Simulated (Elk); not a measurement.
# Cost against accuracy in the optics of CdS (Hawleyite)

How far do the settings move the optical read-outs of CdS (Hawleyite)?

Program: Elk 11.2.3 (patched build). Level of theory: DFT, LDA, all-electron APW+lo, Dirac cores, scalar-relativistic bands, independent-particle optical response without local fields. Results are calculated unless marked as measured.

## Step 1: The structure

The structure is cubic, space group F-43m (No. 216). The conventional cell has a = 5.833 Å, b = 5.833 Å, c = 5.833 Å, α = 90.00°, β = 90.00°, γ = 90.00°. Nearest to Cd lie 4 S at 2.53 Å. Nearest to S lie 4 Cd at 2.53 Å. Farther neighbours and most contacts between anions are not listed.

## Step 2: Ground state

The self-consistent density comes first; it also tells whether there is a gap, which decides the occupations and the need for a Drude term.

This step: DFT, LDA, all-electron APW+lo, Dirac cores, scalar-relativistic bands, ground state (Elk 11.2.3 (patched build)).

Input file elk.in:

```
tasks
  0
  120

xctype
  3

nempty
  12

lorbcnd
  .true.

rgkmax
  7.0

swidth
  0.0018375

maxscl
  100

epsengy
  1e-05

sppath
  './'

avec
  0.000000000000 5.511386242471 5.511386242471
  5.511386242471 0.000000000000 5.511386242471
  5.511386242471 5.511386242471 0.000000000000

atoms
  2
  'Cd.in'
  1
  0.000000000000 0.000000000000 0.000000000000   0.000 0.000 0.000
  'S.in'
  1
  0.750000000000 0.750000000000 0.750000000000   0.000 0.000 0.000

ngridk
  9 9 9
```

Started as:

```
> OMP_NUM_THREADS=4 elk
```

Numbers of over 12 decimals in the logs are rounded to 6 here.

The log of the run:

```text
┌─────────────────────────┐
│ Elk code version 11.2.3 │
└─────────────────────────┘

All units are atomic (Hartree, Bohr, etc.)

┌─────────────────────────────────────────────────┐
│ Ground-state run starting from atomic densities │
└─────────────────────────────────────────────────┘

Lattice vectors :
   0.000000000       5.511386242       5.511386242
   5.511386242       0.000000000       5.511386242
   5.511386242       5.511386242       0.000000000

Reciprocal lattice vectors :
 -0.5700185970      0.5700185970      0.5700185970
[...]
interstitial                :    2.993637059
 muffin-tins (core leakage)
  species : 1 (Cd)
   atom 1                    :    46.60379168     (  0.3070224817E-03)
  species : 2 (S)
   atom 1                    :    14.40257126     (  0.8235458339E-04)
 total in muffin-tins        :    61.00636294
 total calculated charge     :    63.99933108
 total charge                :    64.00000000
 error                       :   0.6689159683E-03

┌──────────────────────────────┐
│ Self-consistent loop stopped │
└──────────────────────────────┘

Warning : core states of species 1 leak from the muffin-tin :   0.3070224817E-03

Wrote STATE.OUT
[key lines of the parts left out:]
total energy                :     -5989.0472029872
```

The job ended after 16 s (4 threads of Intel Xeon at 2.70GHz, shared host; peak memory 0.09 GiB).

This step gave:

- total energy: -5989 Ha
- Fermi energy: 2.920 eV
- DOS at the Fermi level: 5.00e-5 states/eV/cell
- gap on the k-mesh: 0.8614 eV
- direct gap on the mesh: 0.8614 eV

There is a gap, 0.86 eV on this mesh (points off the mesh can give less), so no carriers' term is needed.

## Step 3: Independent particles

The spectrum is a sum over vertical transitions between filled and empty bands at the fixed density, so many empty bands are needed.

This step: DFT, LDA, all-electron APW+lo, Dirac cores, scalar-relativistic bands, independent-particle optical response without local fields (Elk 11.2.3 (patched build)).

elk.in, as its differences from that of step 2:

```diff
@@ -1,4 +1,6 @@
 tasks
-  0
-  120
+  121
+
+optcomp
+  1 1
 
@@ -17,9 +19,7 @@
 swidth
-  0.0018375
+  0.0055124
 
-maxscl
-  100
-
-epsengy
-  1e-05
+wplot
+  400 100 0
+  0.0 0.58799
```

Started as:

```
> OMP_NUM_THREADS=4 elk
```

The log of the run:

```text
┌─────────────────────────────────┐
│ Elk code version 11.2.3 started │
└─────────────────────────────────┘

┌────────────────────┐
│ Current task : 121 │
└────────────────────┘
Info(checkmt): changed muffin-tin radius of species 1 (Cd) from   2.6000 to   2.5583
Info(checkmt): changed muffin-tin radius of species 2 (S) from   2.2000 to   2.1647

Info(dielectric):
 dielectric tensor written to EPSILON_ij.OUT
 optical conductivity written to SIGMA_ij.OUT
 for components
  i = 1, j = 1

┌──────────────────┐
│ Elk code stopped │
└──────────────────┘
```

Run time: 1.5 s. Hardware: 4 threads; peak memory 0.03 GiB.

This step gave:

- electronic dielectric constant ε∞, mean over x, y and z (by symmetry where fewer were run): 7.587

The Im ε, E ∥ x has structure finer than the step of the table below, so its rows give means over 0.5 eV, whole bins alone (the curve runs from 0 to 16.0 eV). Peaks (eV: height): 0.88: 2.79, 1.76: 3.23, 3.36: 5.07, 3.96: 6.57, 6.00: 9.97, 7.56: 8.24.

Sum at mesh points, not converged in k; values under the direct gap are tails of Lorentzian lines. Im ε, E ∥ x against photon energy; means over each step:

photon energy (eV), Im ε, E ∥ x and a bar:
```
      0.5       0.60 
      1.0       1.68 ####
      1.5       1.53 ####
      2.0       1.99 #####
      2.5       2.20 ######
      3.0       3.18 ##########
      3.5       4.10 #############
      4.0       5.56 ###################
      4.5       4.31 ##############
      5.0       6.01 ####################
      5.5       7.00 ########################
      6.0       8.59 ##############################
      6.5       6.77 #######################
      7.0       6.62 #######################
      7.5       7.33 #########################
      8.0       5.04 #################
      8.5       3.40 ###########
      9.0       2.42 #######
      9.5       1.91 #####
     10.0       1.66 ####
     10.5       1.60 ####
     11.0       1.62 ####
     11.5       1.45 ###
     12.0       1.22 ##
     12.5       1.02 ##
     13.0       0.90 #
     13.5       0.80 #
     14.0       0.99 ##
     14.5       0.99 ##
     15.0       0.70 #
     15.5       0.56
```

## Step 4: RPA with local fields

The induced potential is part of this response.

This step: DFT, LDA, all-electron APW+lo, Dirac cores, scalar-relativistic bands, RPA, optical limit (Elk 11.2.3 (patched build)).

elk.in, as its differences from that of step 3:

```diff
@@ -1,3 +1,9 @@
 tasks
-  121
+  320
+
+fxctype
+  1
+
+gmaxrf
+  2.0
```

Started as:

```
> OMP_NUM_THREADS=4 elk
```

The log of the run:

```text
┌─────────────────────────────────┐
│ Elk code version 11.2.3 started │
└─────────────────────────────────┘

┌────────────────────┐
│ Current task : 320 │
└────────────────────┘
Info(checkmt): changed muffin-tin radius of species 1 (Cd) from   2.6000 to   2.5583
Info(checkmt): changed muffin-tin radius of species 2 (S) from   2.2000 to   2.1647

Info(tddftlr):
 Dielectric tensor written to EPSILON_TDDFT_ij.OUT
 Inverse written to EPSINV_TDDFT_ij.OUT
 Macroscopic part written to EPSM_TDDFT_ij.OUT
 for components
  i = 1, j = 1

 Faraday angle parameters Δδ and Δβ written to FARADAY.OUT
 MOKE Kerr angle written to KERR_TDDFT.OUT
 Magnetic linear dichroism (MLD) spectrum written to MLD.OUT

 Note that the q-vector is zero and therefore the head of the
 tensor is a 3 × 3 matrix and the wings are 3 × ngrf matrices

┌──────────────────┐
│ Elk code stopped │
└──────────────────┘
```

Elapsed: 6 min, on 4 threads; peak memory 0.13 GiB.

This step gave:

| Property | Result |
| --- | --- |
| electronic dielectric constant ε∞, mean over x, y and z (by symmetry where fewer were run) | 6.978 |

The runs together. The Im ε by photon energy; read off at these points:

```
photon energy (eV)  base run  RPA with local fields
              0.00         0                      -
              0.50     0.435                  0.433
              1.00      1.64                   1.65
              1.50      1.15                   1.13
              1.76      3.23                   3.21
              2.00      1.53                   1.51
              2.50      2.28                   2.20
              3.00      2.64                   2.47
              3.36      5.07                   4.84
              3.50      4.13                   3.97
              4.00      6.42                   6.02
              4.50      4.25                   3.98
              5.00      5.97                   4.92
              5.50      7.15                   5.78
              6.00      9.97                   7.37
              6.50      7.08                   5.13
              7.00      6.64                   4.45
              7.50      8.12                   5.40
              7.56      8.24                   5.90
              7.64      7.54                   6.30
              8.00      5.16                   4.61
              8.50      3.28                   3.47
              9.00      2.36                   2.47
              9.50      1.92                   2.04
             10.00      1.63                   1.65
             10.50      1.58                   1.47
             11.00      1.62                   1.58
             11.50      1.43                   1.35
             12.00      1.20                   1.28
             12.50     0.973                   1.09
             13.00     0.895                   1.01
             13.50     0.781                  0.866
             14.00      1.02                  0.885
             14.50     0.985                   1.00
             15.00     0.690                  0.766
             15.50     0.552                  0.570
```

ε∞ goes from 7.59 to 6.98, at 21 times the base run's time with the bands' step included (this step alone took 6 min, against 1.5 s).

## Step 5: Bootstrap kernel

A long-range kernel whose strength is iterated with ε.

This step: DFT, LDA, all-electron APW+lo, Dirac cores, scalar-relativistic bands, linear-response TDDFT with the bootstrap kernel, optical limit (Elk 11.2.3 (patched build)).

elk.in, as its differences from that of step 4:

```diff
@@ -4,3 +4,3 @@
 fxctype
-  1
+  210
```

Started as:

```
> OMP_NUM_THREADS=4 elk
```

The log of the run:

```text
┌─────────────────────────────────┐
│ Elk code version 11.2.3 started │
└─────────────────────────────────┘

┌────────────────────┐
│ Current task : 320 │
└────────────────────┘
Info(checkmt): changed muffin-tin radius of species 1 (Cd) from   2.6000 to   2.5583
Info(checkmt): changed muffin-tin radius of species 2 (S) from   2.2000 to   2.1647
Info(tddftlr): done 10 bootstrap iterations
 head of matrix v⁻¹⸍² f_xc v⁻¹⸍² :   0.1166107904
  multiplied by -4π gives α :   -1.465374410

Info(tddftlr):
 Dielectric tensor written to EPSILON_TDDFT_ij.OUT
 Inverse written to EPSINV_TDDFT_ij.OUT
 Macroscopic part written to EPSM_TDDFT_ij.OUT
 for components
  i = 1, j = 1

 Faraday angle parameters Δδ and Δβ written to FARADAY.OUT
 MOKE Kerr angle written to KERR_TDDFT.OUT
 Magnetic linear dichroism (MLD) spectrum written to MLD.OUT

 Note that the q-vector is zero and therefore the head of the
 tensor is a 3 × 3 matrix and the wings are 3 × ngrf matrices

┌──────────────────┐
│ Elk code stopped │
└──────────────────┘
```

The job ended after 5.7 min (4 threads; peak memory 0.14 GiB; 18 min of CPU time).

Numbers from this step:

```
electronic dielectric constant ε∞, mean over x, y and z (by symmetry where fewer were run) : 7.703
```

The Im ε has structure finer than the step of the table below, so its rows give means over 0.5 eV, whole bins alone (the curve runs from 0.0400 to 16.0 eV). Peaks (eV: height): RPA with local fields 0.88: 2.81, 1.76: 3.21, 3.36: 4.84, 3.96: 6.05, 6.04: 7.49, 7.64: 6.30; bootstrap kernel 0.84: 3.49, 1.72: 3.96, 3.32: 5.77, 3.96: 7.13, 5.12: 6.88, 6.00: 7.67, 7.64: 6.13.

The runs together. Table of Im ε by photon energy; means over each step:

```
photon energy (eV)  RPA with local fields  bootstrap kernel
               0.5                  0.601             0.781
               1.0                   1.68              2.06
               1.5                   1.50              1.90
               2.0                   1.96              2.35
               2.5                   2.12              2.61
               3.0                   2.99              3.73
               3.5                   3.89              4.58
               4.0                   5.17              5.99
               4.5                   4.00              4.44
               5.0                   5.07              5.75
               5.5                   5.61              6.03
               6.0                   6.49              6.68
               6.5                   4.99              4.92
               7.0                   4.48              4.49
               7.5                   5.35              5.32
               8.0                   4.71              4.44
               8.5                   3.71              3.43
               9.0                   2.65              2.45
               9.5                   1.99              1.87
              10.0                   1.64              1.56
              10.5                   1.45              1.41
              11.0                   1.49              1.45
              11.5                   1.35              1.32
              12.0                   1.27              1.24
              12.5                   1.12              1.09
              13.0                  0.988             0.956
              13.5                  0.850             0.828
              14.0                  0.885             0.874
              14.5                  0.994             0.974
              15.0                  0.768             0.746
              15.5                  0.578             0.564
```

Against “RPA with local fields”: ε∞ goes from 6.98 to 7.70, at about the same cost with the bands' step included (this step alone took 5.7 min, against 6 min).

## Step 6: Ground state with PBE

The potential changes, so the ground state is converged anew from the last density.

This step: DFT, PBE, all-electron APW+lo, Dirac cores, scalar-relativistic bands, ground state (Elk 11.2.3 (patched build)).

elk.in, as its differences from that of step 5:

```diff
@@ -1,15 +1,7 @@
 tasks
-  320
-
-fxctype
-  210
-
-gmaxrf
-  2.0
-
-optcomp
-  1 1
+  1
+  120
 
 xctype
-  3
+  20
 
@@ -25,7 +17,9 @@
 swidth
-  0.0055124
+  0.0018375
 
-wplot
-  400 100 0
-  0.0 0.58799
+maxscl
+  100
+
+epsengy
+  1e-05
```

Started as:

```
> OMP_NUM_THREADS=4 elk
```

The log of the run:

```text
7
 Hartree                     :      1885.9320953724
 Madelung                    :     -7268.5405377911
 xc potential                :     -232.44042890836
 exchange                    :     -177.08967914350
 correlation                 :     -3.200148
 electron entropic           :    -0.45608033409384E-07
 total energy                :     -5993.5982022598

Density of states at Fermi energy :   0.1320644594E-02
 (states/Hartree/unit cell)

Estimated indirect band gap :   0.3176690321E-01
 from k-point 1 to k-point 1
[...]
interstitial                :    2.974975772
 muffin-tins (core leakage)
  species : 1 (Cd)
   atom 1                    :    46.58736771     (  0.3058004369E-03)
  species : 2 (S)
   atom 1                    :    14.43765652     (  0.8864195815E-04)
 total in muffin-tins        :    61.02502423
 total calculated charge     :    63.99929886
 total charge                :    64.00000000
 error                       :   0.7011429974E-03

┌──────────────────────────────┐
│ Self-consistent loop stopped │
└──────────────────────────────┘

Warning : core states of species 1 leak from the muffin-tin :   0.3058004369E-03

Wrote STATE.OUT
[key lines of the parts left out:]
total energy                :     -5995.2602258917
```

Elapsed: 14 s, on 4 threads; peak memory 0.09 GiB; 41 s of CPU time.

Read-outs, printed or worked out from the files:

```
total energy           : -5995 Ha
Fermi energy           : 3.307 eV
DOS at the Fermi level : 3.14e-6 states/eV/cell
gap on the k-mesh      : 1.140 eV
direct gap on the mesh : 1.140 eV
```

With PBE the gap on the mesh is 1.14 eV, against 0.86 eV in the first ground state.

## Step 7: Functional PBE

Another local or semilocal functional on the same cell shows how much of the result is the choice of functional.

This step: DFT, PBE, all-electron APW+lo, Dirac cores, scalar-relativistic bands, independent-particle optical response without local fields (Elk 11.2.3 (patched build)).

elk.in, as its differences from that of step 6:

```diff
@@ -1,4 +1,6 @@
 tasks
-  1
-  120
+  121
+
+optcomp
+  1 1
 
@@ -17,9 +19,7 @@
 swidth
-  0.0018375
+  0.0055124
 
-maxscl
-  100
-
-epsengy
-  1e-05
+wplot
+  400 100 0
+  0.0 0.58799
```

Started as:

```
> OMP_NUM_THREADS=4 elk
```

The log of the run:

```text
┌─────────────────────────────────┐
│ Elk code version 11.2.3 started │
└─────────────────────────────────┘

Info(readinput): the functional depends on the density's gradient
 muffin-tin radial points multiplied by    2.00000
 (not where nrmtscf is given)

┌────────────────────┐
│ Current task : 121 │
└────────────────────┘
Info(checkmt): changed muffin-tin radius of species 1 (Cd) from   2.6000 to   2.5583
Info(checkmt): changed muffin-tin radius of species 2 (S) from   2.2000 to   2.1647

Info(dielectric):
 dielectric tensor written to EPSILON_ij.OUT
 optical conductivity written to SIGMA_ij.OUT
 for components
  i = 1, j = 1

┌──────────────────┐
│ Elk code stopped │
└──────────────────┘
```

The job ended after 1.3 s (4 threads; peak memory 0.04 GiB).

This step gave:

```
electronic dielectric constant ε∞, mean over x, y and z (by symmetry where fewer were run) : 6.515
```

The Im ε has structure finer than the step of the table below, so its rows give means over 0.5 eV, whole bins alone (the curve runs from 0 to 16.0 eV). Peaks (eV: height): base run 0.88: 2.79, 1.76: 3.23, 3.36: 5.07, 3.96: 6.57, 6.00: 9.97, 7.56: 8.24; functional PBE 1.96: 2.75, 3.56: 4.50, 4.16: 6.19, 6.16: 9.67, 7.72: 8.19.

The runs together. Table of Im ε by photon energy; means over each step:

```
photon energy (eV)  base run  functional PBE
               0.5     0.602           0.128
               1.0      1.68           0.967
               1.5      1.53           0.764
               2.0      1.99            1.92
               2.5      2.20            1.74
               3.0      3.18            2.35
               3.5      4.10            3.87
               4.0      5.56            4.42
               4.5      4.31            4.60
               5.0      6.01            4.66
               5.5      7.00            6.69
               6.0      8.59            8.03
               6.5      6.77            7.03
               7.0      6.62            6.32
               7.5      7.33            7.24
               8.0      5.04            5.73
               8.5      3.40            3.76
               9.0      2.42            2.78
               9.5      1.91            2.04
              10.0      1.66            1.70
              10.5      1.60            1.59
              11.0      1.62            1.68
              11.5      1.45            1.48
              12.0      1.22            1.32
              12.5      1.02            1.07
              13.0     0.905           0.938
              13.5     0.798           0.815
              14.0     0.994           0.886
              14.5     0.990            1.08
              15.0     0.700           0.743
              15.5     0.555           0.575
```

ε∞ goes from 7.59 to 6.52, at about the same cost with the bands' step included (this step alone took 1.3 s, against 1.5 s).

## Step 8: Ground state with TB-mBJ

This step: DFT, mBJ, all-electron APW+lo, Dirac cores, scalar-relativistic bands, ground state (Elk 11.2.3 (patched build)).

elk.in, as its differences from that of step 7:

```diff
@@ -1,9 +1,10 @@
 tasks
-  121
-
-optcomp
-  1 1
+  1
+  120
 
 xctype
-  20
+  100 208 12
+
+metagga
+  .true.
 
@@ -19,7 +20,9 @@
 swidth
-  0.0055124
+  0.0018375
 
-wplot
-  400 100 0
-  0.0 0.58799
+maxscl
+  100
+
+epsengy
+  1e-05
```

Started as:

```
> OMP_NUM_THREADS=4 elk
```

The log of the run:

```text
   :     -238.59395255143
 exchange                    :      0.000000
 correlation                 :      0.000000
 electron entropic           :    -0.33157796147845E-08
 total energy                :     -5811.4746433644

Density of states at Fermi energy :   0.7486967937E-04
 (states/Hartree/unit cell)

Estimated indirect band gap :   0.4237091613E-01
 from k-point 1 to k-point 1
Estimated direct band gap   :   0.4237091613E-01
 at k-point 1

Charges :
 core                        :    40.00000000
[...]
muffin-tins (core leakage)
  species : 1 (Cd)
   atom 1                    :    46.51534017     (  0.2839002192E-03)
  species : 2 (S)
   atom 1                    :    14.59833178     (  0.8310423372E-04)
 total in muffin-tins        :    61.11367195
 total calculated charge     :    63.99916794
 total charge                :    64.00000000
 error                       :   0.8320562221E-03

Tran-Blaha '09 constant c :    1.290272506

┌──────────────────────────────┐
│ Self-consistent loop stopped │
└──────────────────────────────┘

Warning : core states of species 1 leak from the muffin-tin :   0.2839002192E-03

Wrote STATE.OUT
[key lines of the parts left out:]
total energy                :     -5814.4461274406
```

Wall time 48 s (4 threads); peak memory 0.18 GiB; 2.5 min of CPU time.

Read-outs, printed or worked out from the files:

* Fermi energy: 4.065 eV
* DOS at the Fermi level: 2.00e-9 states/eV/cell
* gap on the k-mesh: 2.716 eV
* direct gap on the mesh: 2.716 eV

With TB-mBJ the gap on the mesh is 2.72 eV, against 0.86 eV in the first ground state.

(Part 1 of 3 ends here.)

[Machine, clock and banner lines and Python warnings are left out of the logs.]

[Logs are printed without paths, hosts, clocks, repeated set-up lines and the standing remarks that a program may print on its own settings, such as how far it seeks lower states.]

[Hosts, paths, dates, database ids (printed as entryN), source tags and the programs' standing remarks are cut or masked in the printed files.]
